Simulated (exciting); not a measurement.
## Sr2NCl: the N K edge from the Bethe–Salpeter equation

Wanted: the near-edge spectrum and the bound core excitons at the N K edge of Sr2NCl.

Calculated with exciting sodium; X-ray absorption, core-level Bethe-Salpeter equation, exchange and statically screened direct term, Tamm-Dancoff, all-electron LAPW+lo LDA.

Most raw output is cut from this account.

## 1. Starting point

It takes space group R-3m (No. 166, trigonal). The conventional cell has a = 3.889 Å, b = 3.889 Å, c = 20.898 Å, α = 90.00°, β = 90.00°, γ = 120.00°. Nearest to Sr lie 3 N at 2.61 Å and 3 Cl at 3.10 Å. Nearest to Cl lie 6 Sr at 3.10 Å. Nearest to N lie 6 Sr at 2.61 Å. Farther neighbours and most contacts between anions are not listed.

As a file:

```xyz
4
Lattice="1.9443 1.1225 6.9659 -1.9443 1.1225 6.9659 0.0000 -2.2451 6.9659" Properties=species:S:1:pos:R:3 pbc="T T T"
Sr    0.0000    0.0000   16.0745
Sr    0.0000    0.0000    4.8232
Cl    0.0000    0.0000    0.0000
N     0.0000    0.0000   10.4489
```

Differences between curves are given as r.m.s. difference over r.m.s. height.

## 2. The self-consistent potential

The species files are the program's own, with muffin-tin radii set in the input.

input.xml reads:

```
<input>
  <title>Sr2NCl</title>
  <structure speciespath="." autormt="false" epslat="1.0e-5">
    <crystal>
      <basevect>3.6741945034 2.1212971856 13.1636432091</basevect>
      <basevect>-3.6741945034 2.1212971856 13.1636432091</basevect>
      <basevect>0.0000000000 -4.2425943713 13.1636432091</basevect>
    </crystal>
    <species speciesfile="Sr.xml" rmt="2.464">
      <atom coord="0.7692000000 0.7692000000 0.7692000000"/>
      <atom coord="0.2308000000 0.2308000000 0.2308000000"/>
    </species>
    <species speciesfile="Cl.xml" rmt="2.300">
      <atom coord="0.0000000000 0.0000000000 0.0000000000"/>
    </species>
    <species speciesfile="N.xml" rmt="2.300">
      <atom coord="0.5000000000 0.5000000000 0.5000000000"/>
    </species>
  </structure>
  <groundstate do="fromscratch" xctype="LDA_PW" ngridk="3 3 3" rgkmax="7" gmaxvr="14" nempty="8" swidth="0.001" maxscl="100" epsengy="1e-5"/>
</input>
```

On the command line:

```console
$ OMP_NUM_THREADS=1 mpirun -n 4 exciting
```

It took 26 s on 4 MPI ranks of Arm Neoverse V1, shared host.

The warnings file holds hints only, no warning.

The mesh shows a gap of 1.93 eV. Core levels (Dirac, from the valence top):

| atom | level | energy (eV) |
| --- | --- | --- |
| N | 1s1/2 | -370.7 |

## 3. A richer basis for the empty states

Each species file gets more local orbitals, built from u and its energy derivative at 0.15 Ha and u at 0.9 Ha.

input.xml is that of step 2.

SPECIES.xml, added lines reads:

```
<lo l="L">  <!-- L = 0, 1, 2 -->
  <wf matchingOrder="0" trialEnergy="0.1500" searchE="false"/>
  <wf matchingOrder="1" trialEnergy="0.1500" searchE="false"/>
  <wf matchingOrder="0" trialEnergy="0.9000" searchE="false"/>
</lo>
```

On the command line:

```console
$ OMP_NUM_THREADS=1 mpirun -n 4 exciting
```

Wall time 27 s (4 MPI ranks).

Against the first ground state the total energy moves by -18 meV an atom and the gap by -0.03 eV.

## 4. Screening, kernels and BSE for N atom 4

The absorber has 6 Sr at 2.61 Å (octahedral, site symmetry -3m).

input.xml, as its differences from that of step 3:

```diff
@@ -19,3 +19,20 @@
   </structure>
-  <groundstate do="fromscratch" xctype="LDA_PW" ngridk="3 3 3" rgkmax="7" gmaxvr="14" nempty="8" swidth="0.001" maxscl="100" epsengy="1e-5"/>
+  <groundstate do="skip" xctype="LDA_PW" ngridk="3 3 3" rgkmax="7" gmaxvr="14" nempty="8" swidth="0.001" maxscl="100" epsengy="1e-5"/>
+  <xs xstype="BSE" ngridk="3 3 3" ngridq="3 3 3" vkloff="0.097 0.273 0.493" rgkmax="7" nempty="46" gqmax="3" lmaxapwwf="5" lmaxemat="2" broad="0.01654" tevout="true">
+    <energywindow intv="13.247 14.864" points="439"/>
+    <screening screentype="full" nempty="71"/>
+    <BSE xas="true" xasspecies="3" xasatom="1" xasedge="K" bsetype="singlet" nstlxas="1 42"/>
+    <qpointset>
+      <qpoint>0 0 0</qpoint>
+    </qpointset>
+    <plan>
+      <doonly task="xsgeneigvec"/>
+      <doonly task="writepmatxs"/>
+      <doonly task="scrgeneigvec"/>
+      <doonly task="scrwritepmat"/>
+      <doonly task="screen"/>
+      <doonly task="scrcoulint"/>
+      <doonly task="exccoulint"/>
+    </plan>
+  </xs>
 </input>
```

input.xml for the last start (plan only) reads:

```
  <plan>
    <doonly task="bse"/>
  </plan>
```

On the command line:

```console
$ OMP_NUM_THREADS=1 mpirun -n 4 exciting
$ OMP_NUM_THREADS=4 exciting
```

It took 21 min on 4 MPI ranks.

Wall time by task: xsgeneigvec 4.9 s, writepmatxs 4.9 s, scrgeneigvec 3.6 s, scrwritepmat 3.5 s, screen 4.3 min, scrcoulint 11 min, exccoulint 5.1 min, bse 7 s.

The N K spectrum of N atom 4 (energy from the Kohn–Sham onset, core level to the lowest empty state found on the meshes used, 372.48 eV; the ground-state mesh sets it, and the shifted mesh has its lowest transition 0.01 eV above it; Im ε scaled to the maximum of the singlet run; cut below the end of the band set):

| E (eV) | isotropic | ε ⊥ c | ε ∥ c |
| --- | --- | --- | --- |
| -4.0 | 0.02 | 0.02 | 0.03 |
| -3.5 | 0.03 | 0.02 | 0.03 |
| -3.0 | 0.03 | 0.03 | 0.04 |
| -2.5 | 0.04 | 0.04 | 0.05 |
| -2.0 | 0.06 | 0.05 | 0.07 |
| -1.5 | 0.08 | 0.07 | 0.10 |
| -1.0 | 0.14 | 0.12 | 0.18 |
| -0.5 | 0.28 | 0.23 | 0.38 |
| 0.0 | 0.55 | 0.44 | 0.77 |
| 0.5 | 0.84 | 0.67 | 1.19 |
| 1.0 | 1.00 | 0.89 | 1.21 |
| 1.5 | 0.99 | 1.03 | 0.89 |
| 2.0 | 0.72 | 0.76 | 0.64 |
| 2.5 | 0.54 | 0.58 | 0.46 |
| 3.0 | 0.50 | 0.54 | 0.43 |
| 3.5 | 0.54 | 0.58 | 0.46 |
| 4.0 | 0.55 | 0.56 | 0.53 |
| 4.5 | 0.52 | 0.51 | 0.52 |
| 5.0 | 0.48 | 0.48 | 0.47 |
| 5.5 | 0.45 | 0.47 | 0.42 |
| 6.0 | 0.38 | 0.39 | 0.37 |
| 6.5 | 0.30 | 0.31 | 0.28 |
| 7.0 | 0.25 | 0.27 | 0.20 |
| 7.5 | 0.24 | 0.26 | 0.18 |
| 8.0 | 0.29 | 0.32 | 0.23 |
| 8.5 | 0.32 | 0.34 | 0.30 |
| 9.0 | 0.29 | 0.31 | 0.24 |
| 9.5 | 0.27 | 0.31 | 0.18 |
| 10.0 | 0.28 | 0.32 | 0.20 |
| 10.5 | 0.29 | 0.30 | 0.27 |
| 11.0 | 0.24 | 0.22 | 0.29 |
| 11.5 | 0.22 | 0.18 | 0.31 |
| 12.0 | 0.20 | 0.15 | 0.28 |
| 12.5 | 0.20 | 0.16 | 0.28 |
| 13.0 | 0.19 | 0.18 | 0.22 |
| 13.5 | 0.17 | 0.17 | 0.19 |
| 14.0 | 0.16 | 0.16 | 0.17 |
| 14.5 | 0.15 | 0.15 | 0.16 |
| 15.0 | 0.16 | 0.16 | 0.17 |
| 15.5 | 0.18 | 0.19 | 0.17 |
| 16.0 | 0.19 | 0.20 | 0.17 |
| 16.5 | 0.18 | 0.19 | 0.16 |
| 17.0 | 0.19 | 0.19 | 0.18 |
| 17.5 | 0.19 | 0.20 | 0.18 |
| 18.0 | 0.17 | 0.18 | 0.16 |
| 18.5 | 0.16 | 0.17 | 0.15 |
| 19.0 | 0.18 | 0.19 | 0.15 |
| 19.5 | 0.19 | 0.21 | 0.15 |
| 20.0 | 0.20 | 0.22 | 0.16 |
| 20.5 | 0.21 | 0.22 | 0.20 |

Maxima (height): 0.9 eV (1.00), 4.1 eV (0.56), 8.3 eV (0.33), 10.2 eV (0.30) and 17.3 eV (0.19).

The Hamiltonian has 2268 rows. The lowest groups of eigenvalues and the brightest ones, on the scale above (the program counts from the shifted mesh's onset, 0.01 eV higher). Core spinors bring spin-forbidden partners, so dark means forbidden by spin or by symmetry, and the shifted mesh splits states that symmetry would keep together:

| energy (eV) | states within 10 meV | relative strength |
| --- | --- | --- |
| -0.708 | 2 | 0.017 |
| -0.651 | 2 | 0.016 |
| -0.324 | 2 | 0.019 |
| -0.139 | 1 | dark |
| -0.127 | 1 | 0.38 |
| -0.115 | 2 | 0.24 |
| 0.385 | 2 | 0.33 |
| 0.514 | 1 | 0.43 |
| 0.802 | 1 | 1.00 |
| 1.114 | 2 | 0.38 |
| 1.433 | 1 | 0.54 |
| 1.528 | 1 | 0.53 |

## 5. Independent particles

input.xml, as its differences from that of step 4:

```diff
@@ -23,3 +23,3 @@
     <screening screentype="full" nempty="71"/>
-    <BSE xas="true" xasspecies="3" xasatom="1" xasedge="K" bsetype="singlet" nstlxas="1 42"/>
+    <BSE xas="true" xasspecies="3" xasatom="1" xasedge="K" bsetype="IP" nstlxas="1 42"/>
     <qpointset>
@@ -28,9 +28,3 @@
     <plan>
-      <doonly task="xsgeneigvec"/>
-      <doonly task="writepmatxs"/>
-      <doonly task="scrgeneigvec"/>
-      <doonly task="scrwritepmat"/>
-      <doonly task="screen"/>
-      <doonly task="scrcoulint"/>
-      <doonly task="exccoulint"/>
+      <doonly task="bse"/>
     </plan>
```

On the command line:

```console
$ OMP_NUM_THREADS=4 exciting
```

The job ended after 1.5 s (4 threads).

Maxima (height): 3.0 eV (0.61), 5.1 eV (0.51), 6.8 eV (0.58), 9.8 eV (0.37) and 11.1 eV (0.39); 2 lower ones aren't listed. The spectrum differs from the singlet run by 62 % r.m.s. Moving the earlier curve by +2.1 eV leaves 33 %. The highest maximum lies at 3.0 eV (0.61), against 0.9 eV (1.00).

## 6. Exchange alone

input.xml, as its differences from that of step 5:

```diff
@@ -23,3 +23,3 @@
     <screening screentype="full" nempty="71"/>
-    <BSE xas="true" xasspecies="3" xasatom="1" xasedge="K" bsetype="IP" nstlxas="1 42"/>
+    <BSE xas="true" xasspecies="3" xasatom="1" xasedge="K" bsetype="RPA" nstlxas="1 42"/>
     <qpointset>
```

On the command line:

```console
$ OMP_NUM_THREADS=4 exciting
```

It took 7.5 s on 4 threads.

Maxima (height): 3.0 eV (0.57), 6.9 eV (0.59), 9.8 eV (0.37), 11.1 eV (0.40) and 13.3 eV (0.30); 2 lower ones aren't listed. The spectrum differs from the independent-particle run by 4 % r.m.s. The highest maximum lies at 6.9 eV (0.59), against 3.0 eV (0.61).

## 7. Broadening

Changed against the first singlet run: half width (eV) from 0.45 to 0.11.

input.xml, as its differences from that of step 6:

```diff
@@ -20,6 +20,6 @@
   <groundstate do="skip" xctype="LDA_PW" ngridk="3 3 3" rgkmax="7" gmaxvr="14" nempty="8" swidth="0.001" maxscl="100" epsengy="1e-5"/>
-  <xs xstype="BSE" ngridk="3 3 3" ngridq="3 3 3" vkloff="0.097 0.273 0.493" rgkmax="7" nempty="46" gqmax="3" lmaxapwwf="5" lmaxemat="2" broad="0.01654" tevout="true">
-    <energywindow intv="13.247 14.864" points="439"/>
+  <xs xstype="BSE" ngridk="3 3 3" ngridq="3 3 3" vkloff="0.097 0.273 0.493" rgkmax="7" nempty="46" gqmax="3" lmaxapwwf="5" lmaxemat="2" broad="0.00404" tevout="true">
+    <energywindow intv="13.247 14.864" points="1199"/>
     <screening screentype="full" nempty="71"/>
-    <BSE xas="true" xasspecies="3" xasatom="1" xasedge="K" bsetype="RPA" nstlxas="1 42"/>
+    <BSE xas="true" xasspecies="3" xasatom="1" xasedge="K" bsetype="singlet" nstlxas="1 42"/>
     <qpointset>
```

On the command line:

```console
$ OMP_NUM_THREADS=4 exciting
```

It took 9 s on 4 threads.

The spectrum differs from the singlet run by 27 % r.m.s. The highest maximum lies at 0.8 eV (1.69), against 0.9 eV (1.00). Only the width of each line changes; the area stays. A table step wider than the lines misses their tops.

| E (eV) | first run | this run |
| --- | --- | --- |
| -4.0 | 0.02 | 0.01 |
| -3.0 | 0.03 | 0.01 |
| -2.0 | 0.06 | 0.01 |
| -1.0 | 0.14 | 0.04 |
| 0.0 | 0.55 | 0.65 |
| 1.0 | 1.00 | 1.11 |
| 2.0 | 0.72 | 0.60 |
| 3.0 | 0.50 | 0.40 |
| 4.0 | 0.55 | 0.55 |
| 5.0 | 0.48 | 0.50 |
| 6.0 | 0.38 | 0.42 |
| 7.0 | 0.25 | 0.22 |
| 8.0 | 0.29 | 0.29 |
| 9.0 | 0.29 | 0.28 |
| 10.0 | 0.28 | 0.29 |
| 11.0 | 0.24 | 0.22 |
| 12.0 | 0.20 | 0.18 |
| 13.0 | 0.19 | 0.19 |
| 14.0 | 0.16 | 0.18 |
| 15.0 | 0.16 | 0.16 |
| 16.0 | 0.19 | 0.20 |
| 17.0 | 0.19 | 0.21 |
| 18.0 | 0.17 | 0.17 |
| 19.0 | 0.18 | 0.22 |
| 20.0 | 0.20 | 0.20 |

## 8. Local-field cutoff

Changed against the first singlet run: cutoff of the kernels (bohr⁻¹) from 3 to 2.

input.xml, as its differences from that of step 7:

```diff
@@ -20,4 +20,4 @@
   <groundstate do="skip" xctype="LDA_PW" ngridk="3 3 3" rgkmax="7" gmaxvr="14" nempty="8" swidth="0.001" maxscl="100" epsengy="1e-5"/>
-  <xs xstype="BSE" ngridk="3 3 3" ngridq="3 3 3" vkloff="0.097 0.273 0.493" rgkmax="7" nempty="46" gqmax="3" lmaxapwwf="5" lmaxemat="2" broad="0.00404" tevout="true">
-    <energywindow intv="13.247 14.864" points="1199"/>
+  <xs xstype="BSE" ngridk="3 3 3" ngridq="3 3 3" vkloff="0.097 0.273 0.493" rgkmax="7" nempty="46" gqmax="2" lmaxapwwf="5" lmaxemat="2" broad="0.01654" tevout="true">
+    <energywindow intv="13.247 14.864" points="439"/>
     <screening screentype="full" nempty="71"/>
@@ -28,3 +28,6 @@
     <plan>
-      <doonly task="bse"/>
+      <doonly task="xsgeneigvec"/>
+      <doonly task="screen"/>
+      <doonly task="scrcoulint"/>
+      <doonly task="exccoulint"/>
     </plan>
```

input.xml for the last start (plan only) reads:

```
  <plan>
    <doonly task="bse"/>
  </plan>
```

On the command line:

```console
$ OMP_NUM_THREADS=1 mpirun -n 4 exciting
$ OMP_NUM_THREADS=4 exciting
```

It took 5.2 min on 4 MPI ranks.

Wall time by task: xsgeneigvec 5 s, screen 59 s, scrcoulint 2.4 min, exccoulint 93 s, bse 7.6 s.

These settings are cheaper. Against the singlet run the r.m.s. difference is 10 %. The highest maximum lies at 1.5 eV (0.90), against 0.9 eV (1.00). The kernels miss the short-range part of the Coulomb interaction, its components above their cutoff.

| E (eV) | first run | this run |
| --- | --- | --- |
| -4.0 | 0.02 | 0.02 |
| -3.0 | 0.03 | 0.03 |
| -2.0 | 0.06 | 0.05 |
| -1.0 | 0.14 | 0.12 |
| 0.0 | 0.55 | 0.46 |
| 1.0 | 1.00 | 0.88 |
| 2.0 | 0.72 | 0.70 |
| 3.0 | 0.50 | 0.47 |
| 4.0 | 0.55 | 0.52 |
| 5.0 | 0.48 | 0.47 |
| 6.0 | 0.38 | 0.41 |
| 7.0 | 0.25 | 0.26 |
| 8.0 | 0.29 | 0.29 |
| 9.0 | 0.29 | 0.30 |
| 10.0 | 0.28 | 0.30 |
| 11.0 | 0.24 | 0.26 |
| 12.0 | 0.20 | 0.21 |
| 13.0 | 0.19 | 0.21 |
| 14.0 | 0.16 | 0.18 |
| 15.0 | 0.16 | 0.18 |
| 16.0 | 0.19 | 0.20 |
| 17.0 | 0.19 | 0.21 |
| 18.0 | 0.17 | 0.19 |
| 19.0 | 0.18 | 0.20 |
| 20.0 | 0.20 | 0.22 |

## 9. The levels of theory side by side

| level | curve passes 0.15 (eV) | highest maximum (eV) | its height |
| --- | --- | --- | --- |
| IP | 1.0 | 3.0 | 0.61 |
| RPA | 1.1 | 6.9 | 0.59 |
| singlet | -0.9 | 0.9 | 1.00 |

| E (eV) | IP | RPA | singlet |
| --- | --- | --- | --- |
| -4.0 | 0.01 | 0.01 | 0.02 |
| -3.0 | 0.01 | 0.01 | 0.03 |
| -2.0 | 0.02 | 0.02 | 0.06 |
| -1.0 | 0.03 | 0.03 | 0.14 |
| 0.0 | 0.06 | 0.05 | 0.55 |
| 1.0 | 0.15 | 0.14 | 1.00 |
| 2.0 | 0.33 | 0.30 | 0.72 |
| 3.0 | 0.61 | 0.57 | 0.50 |
| 4.0 | 0.45 | 0.43 | 0.55 |
| 5.0 | 0.50 | 0.48 | 0.48 |
| 6.0 | 0.52 | 0.50 | 0.38 |
| 7.0 | 0.57 | 0.58 | 0.25 |
| 8.0 | 0.30 | 0.31 | 0.29 |
| 9.0 | 0.31 | 0.31 | 0.29 |
| 10.0 | 0.36 | 0.37 | 0.28 |
| 11.0 | 0.39 | 0.39 | 0.24 |
| 12.0 | 0.35 | 0.36 | 0.20 |
| 13.0 | 0.29 | 0.30 | 0.19 |
| 14.0 | 0.25 | 0.26 | 0.16 |
| 15.0 | 0.21 | 0.22 | 0.16 |
| 16.0 | 0.21 | 0.21 | 0.19 |
| 17.0 | 0.23 | 0.23 | 0.19 |
| 18.0 | 0.25 | 0.25 | 0.17 |
| 19.0 | 0.21 | 0.22 | 0.18 |
| 20.0 | 0.22 | 0.23 | 0.20 |

## 10. What came out

```json
{
 "absorber and edge": "N K, atom 4",
 "surroundings": "6 Sr at 2.61 Å (octahedral, site symmetry -3m)",
 "first bright state": "-0.13 eV from the Kohn–Sham onset, on this mesh",
 "highest maximum": "0.9 eV",
 "cost of the BSE run": "21 min on 4 MPI ranks of Arm Neoverse V1, shared host; the last task ran on as many threads"
}
```

**Reading.** Is a core exciton bound? Undecided on this mesh: the first bright state (over 5 % of the brightest) lies at -0.13 eV from the Kohn–Sham onset; weaker or dark states reach down to -0.71 eV. Changing the half width (eV) from 0.45 to 0.11 alters the spectrum by 27 % r.m.s. Exchange alone changes the independent-particle spectrum by 4 % r.m.s. Binding energies aren't converged on 27 k points, and fine structure above the first lines is partly noise of the mesh. Exchange and the short-range direct term aren't converged in the kernel cutoff. The zero comes from the unshifted 3×3×3 ground-state mesh; it is exact only where the band minimum lies on that mesh. The Kohn–Sham onset, 372 eV, is no photon energy: the scale needs a rigid shift. No quasiparticle correction widens the gap or stretches the bands. Vibrations and energy-dependent lifetimes are left out. The structure is a published determination, not relaxed.

[Logs are printed without paths, hosts, clocks, repeated set-up lines and the standing remarks that a program may print on its own settings, such as how far it seeks lower states.]

[Hosts, paths, dates, database ids (printed as entryN), source tags and the programs' standing remarks are cut or masked in the printed files.]
